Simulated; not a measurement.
# TiO2 (Pbcn):H_O, thermodynamic levels from a 96-atom cell, part 2 of 2

Wanted: the transition levels of a hydrogen on a lattice site in TiO2 (Pbcn), from a cell of 96 host atoms with 1 O taken out and 1 H put in.

Place-levels on r2SCAN runs: charge-transition levels and formation energies with image-charge correction and potential alignment at the atomic sites; PAW set soft_1.

So far. Step 3 (Placing the levels, r2SCAN): Under r2SCAN the gap is 3.05 eV, (+2/+1) 0.01, (+1/0) 3.05, (0/−1) 3.02 eV; the steps are inverted, so the lowest state changes at (+1/−1) 3.03 eV.

### Step 4. Effect of the sampling

The relaxations' own energies give the levels at their sampling, for comparison.

levels.relax_mesh.yaml reads:

```yaml
host:
  run: host.relax.run
  levels_from: { run: edges.relax.run }
states: [qm1.relax.run, q0_M1.relax.run, qp1.relax.run, qp2_M1.relax.run, qm1_M2.relax.run]
chemical_potentials:
  O:
    energy: -565.989614
    dataset: <sha256 of the dataset>
  H:
    energy: -15.945394
    dataset: "<sha256 of the dataset>"
```

On the command line:

```sh
> dft place-levels levels.relax_mesh.yaml -- --threads 4 --pin off --max-ram 15073MiB
```

Numbers of over 12 decimals in the logs are rounded to 6 here.

Log:

```text
(+2/+1) 0.017 eV above the valence edge, 3.029 eV under the conduction edge
[...]
formation energy of charge +2: +1.720 eV with the Fermi level at the valence edge
formation energy of charge +1: +1.737 eV with the Fermi level at the valence edge
formation energy of charge 0: +4.774 eV with the Fermi level at the valence edge
formation energy of charge -1: +7.793 eV with the Fermi level at the valence edge
  edges by r2scan of host.levels_from (edges.relax.run), its mesh sampled to repeats of 27.28 Å (the valence edge +0.137 eV and the conduction edge -0.074 eV from those of the host's own run), gap 3.046 eV; the host is sampled to repeats of 13.36 Å
[... the lines on each state left out ...]
```

The job ended after 0.24 s (4 threads of Arm Neoverse V2, shared host).

Levels between neighbouring charges, in eV above the valence top:

|  | gap (eV) | (+2/+1) | (+1/0) | (0/−1) |
| --- | --- | --- | --- | --- |
| one point at (¼, ¼, ¼) | 3.05 | 0.02 | 3.04 | 3.02 |
| a 2×2×2 shifted mesh | 3.05 | 0.01 | 3.05 | 3.02 |

Going from one point at (¼, ¼, ¼) to a 2×2×2 shifted mesh moves the levels that carry no band-filling term by up to 0.01 eV and formation energies against the elements by up to 0.02 eV.

### Step 5. Placing the levels, PBEsol

PBEsol on the same structure is run to see how far the result rests on the functional, though not on the errors that semilocal functionals share; the sampling changes too, to one point at (¼, ¼, ¼), so differences hold both changes.

qm1.pbesol/input.yaml reads:

```yaml
crystal:
  checkpoint: "../qm1.relax.run"
  host: checkpoint
total_charge: -1
basis:
  ecutwfc: 420
  xc_grid: 2
hamiltonian:
  xc: pbesol
  pseudopotentials: { kind: paw, paw: { folder: soft_1 }, xc_functional: pbe }
kpoints:
  mp_grid: { grid: [1, 1, 1], shift: [0.25, 0.25, 0.25] }
scf:
  occupations: { method: fermi_dirac, width: 0.01 }
  max_iter: 80
output:
  forces: true
  eigenvalues: true
  charged_corrections:
    epsilon: [8.12, 6.56, 7.66]
    static_epsilon: [96.87, 32.6, 88.33]
    defect_position: [0.385565, 0.559081, 0.540417]
  eigenstates: { localisation: true }
  populations: true
  band_densities: [{ bands: [v1, v1] }, { bands: [c1, c1] }]
  write_density: true
  write_potential: true
  volumetric_format: npy
  elf: true
checkpoint:
  write: "../qm1.pbesol.run"
  compress: false
  write_wavefunctions: false
  write_every: 100000
```

Run time: 64 s. Hardware: 4 threads; peak memory 2.5 GiB.

levels.pbesol.yaml reads:

```yaml
host:
  run: host.pbesol.run
  levels_from: { run: edges.pbesol.run }
states: [qm1.pbesol.run, q0_M1.pbesol.run, qp1.pbesol.run, qp2_M1.pbesol.run, qm1_M2.pbesol.run]
geometry_from:
  qm1.pbesol.run: qm1.relax.run
  q0_M1.pbesol.run: q0_M1.relax.run
  qp1.pbesol.run: qp1.relax.run
  qp2_M1.pbesol.run: qp2_M1.relax.run
  qm1_M2.pbesol.run: qm1_M2.relax.run
  host.pbesol.run: host.relax.run
chemical_potentials:
  O:
    energy: -558.291301
    dataset: <sha256 of the dataset>
  H:
    energy: -15.609228
    dataset: "<sha256 of the dataset>"
```

On the command line:

```sh
> dft place-levels levels.pbesol.yaml -- --threads 4 --pin off --max-ram 15073MiB
```

Log:

```text
(+2/+1) 0.211 eV beneath the valence edge, in the valence band
(+1/0) 2.698 eV above the valence edge (+2.705 eV without the band-filling correction), in the conduction band; not on the lower envelope
(0/-1) 2.638 eV above the valence edge (+2.668 eV without the band-filling correction), 0.000 eV under the conduction edge; not on the lower envelope
[...]
formation energy of charge +2: +1.995 eV with the Fermi level at the valence edge
formation energy of charge +1: +1.784 eV with the Fermi level at the valence edge
formation energy of charge 0: +4.482 eV with the Fermi level at the valence edge
formation energy of charge -1: +7.120 eV with the Fermi level at the valence edge
  edges by pbesol of host.levels_from (edges.pbesol.run), its mesh sampled to repeats of 27.28 Å (the valence edge +0.136 eV and the conduction edge -0.097 eV from those of the host's own run), gap 2.638 eV; the host is sampled to repeats of 13.36 Å
[... the lines on each state left out ...]
```

Elapsed: 0.37 s, on 4 threads.

Under PBEsol the gap is 2.64 eV, (+2/+1) -0.21 (outside the gap), (+1/0) 2.70 (outside the gap) (with band filling), (0/−1) 2.64 (with band filling) eV.

### Step 6. Cost and result

Levels between neighbouring charges, in eV above each run's own valence top:

|  | gap (eV) | (+2/+1) | (+1/0) | (0/−1) | CPU time a state at this stage (restarts are quicker than cold starts) |
| --- | --- | --- | --- | --- | --- |
| r2SCAN, 2×2×2 shifted mesh | 3.05 | 0.01 | 3.05 | 3.02 | 35 min |
| PBEsol on r2SCAN structures, (¼, ¼, ¼) | 2.64 | -0.21 | 2.70 | 2.64 | 7.6 min |

### Step 7. Results

```yaml
gap_of_the_host: 3.05 eV (r2SCAN)
level_plus_2_plus_1: 0.01 eV above the valence top
level_plus_1_over_0: 3.05 eV above the valence top, at the conduction bottom, not a change between lowest states
level_0_minus_1: 3.02 eV above the valence top, not a change between lowest states
lowest_of_the_charges_placed_just_above_the_valence_top_0p02_ev: +1
lowest_of_the_charges_placed_just_below_the_conduction_bottom_0p02_ev: +1
lowest_formation_energy_at_mid_gap_of_the_charges_run_o_rich: 3.26 eV
lowest_formation_energy_at_mid_gap_of_the_charges_run_ti_rich: -1.71 eV
```

In words: Of the charges placed (−1, 0, +1 and +2), +1 is the lowest from 0.02 eV above the valence top to 0.02 eV below the conduction bottom, a gap of 3.05 eV. (+2/+1), (+1/0) and (0/−1) lie 0.01, 0.00 and 0.03 eV from a band edge, less than the doubt on such levels. States placed: +2 at 1 μB; +1 at 0 μB; 0 at 1 μB; −1 at 2 μB and 0 μB. Other spin states or structures, where not listed, weren't placed. H is taken at its element; compounds, which aren't counted here, bound the chemical potentials and would shift these formation energies. The lowest formation energy (Ti-rich) is negative across the gap, so the defect would form by itself: these chemical potentials lie beyond what competing compounds allow, or the host is unstable against it. Going from one point at (¼, ¼, ¼) to a 2×2×2 shifted mesh moves the levels that carry no band-filling term by up to 0.01 eV and formation energies against the elements by up to 0.02 eV. The program doubts the alignment of potentials for at least one state, a sign that the cell is small. What this leaves open: r2SCAN makes the gap too small and tends to spread out bound carriers; where a gas molecule sets a chemical potential or the host's formation energy, its binding is uncorrected; force components of up to 0.13 eV/Å remain in a run at the final settings.

[Logs are printed without paths, hosts, clocks, repeated set-up lines and the standing remarks that a program may print on its own settings, such as how far it seeks lower states.]

[Hosts, paths, dates, database ids (printed as entryN), source tags and the programs' standing remarks are cut or masked in the printed files.]

[Where a table of states has a column of steps, it counts the stored structures, which are thinned; the runs took as many ionic steps or more.]

[A defect's name tells the site on which it was built; relaxed atoms can leave that site.]

[For some hosts the program warned that the k-mesh of the response run may be too coarse for force constants and the static dielectric constant; such warnings are not shown here.]
